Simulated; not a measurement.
```xyz
2
Lattice="2.495 0.000 0.000 -1.247 2.160 0.000 0.000 0.000 4.035" Properties=species:S:1:pos:R:3 pbc="T T T" subject="Co (P6_3/mmc): electron–phonon coupling and resistivity" method="DFT PBE, scalar-relativistic, plane waves, PAW" program="unnamed code" settings_of_one_run="cutoff 420 eV, 18×18×9 k-mesh, Gaussian occupations, smearing width 0.15 eV, collinear spin, 24×24×12 scattering mesh, 6×6×3 q-mesh, starting moments 1.88 1.88 μB" cost="8 runs, 53 min in all on 4 threads of Arm Neoverse V2, shared host (the runs of this entry)" notes="The run is spin-polarised, with a total moment of 3.19 μB a cell (absolute 3.53). The program’s warnings: eigensolver not converged. In the run quoted no mode is imaginary at the wavevectors of the 6×6×3 mesh; wavevectors off that mesh are interpolated. Only scattering by harmonic phonons counts; impurities, grain boundaries, magnons and spin disorder and thermal expansion are left out. The magnetic order is the one started from and need not be the ground state." run="PBE, q 6×6×3, k 18×18×9, scattering 24×24×12" coupling_constant_lambda="spin up: 0.0697; spin down: 0.606" log_mean_phonon_energy_omega_log="spin up: 22.8 meV; spin down: 23.4 meV" states_at_the_fermi_level="spin up: 0.313 states/eV/spin/cell; spin down: 1.43 states/eV/spin/cell" resistivity_at_300_k="2.49, 2.49, 3.15 μΩ cm (xx, yy, zz)" drude_plasma_energy="spin up: 5.00, 5.00, 4.92 eV (xx, yy, zz); spin down: 3.41, 3.41, 4.66 eV (xx, yy, zz)" resistivity_times_mean_free_path="7.37, 7.37, 4.76 × 10⁻¹⁶ Ω m² (xx, yy, zz)" hall_coefficient_at_300_k="-15, -15, -14 (field along x, y, z) × 10⁻¹¹ m³/C" change_between_its_two_finest_scattering_meshes="λ 3 %, resistivity at 300 K 4 %" time_of_that_run="37 min"
Co    0.000    1.440    1.009
Co    1.247    0.720    3.027
```

[Logs are printed without paths, hosts, clocks, repeated set-up lines and the standing remarks that a program may print on its own settings, such as how far it seeks lower states.]

[Hosts, paths, dates, database ids (printed as entryN), source tags and the programs' standing remarks are cut or masked in the printed files.]
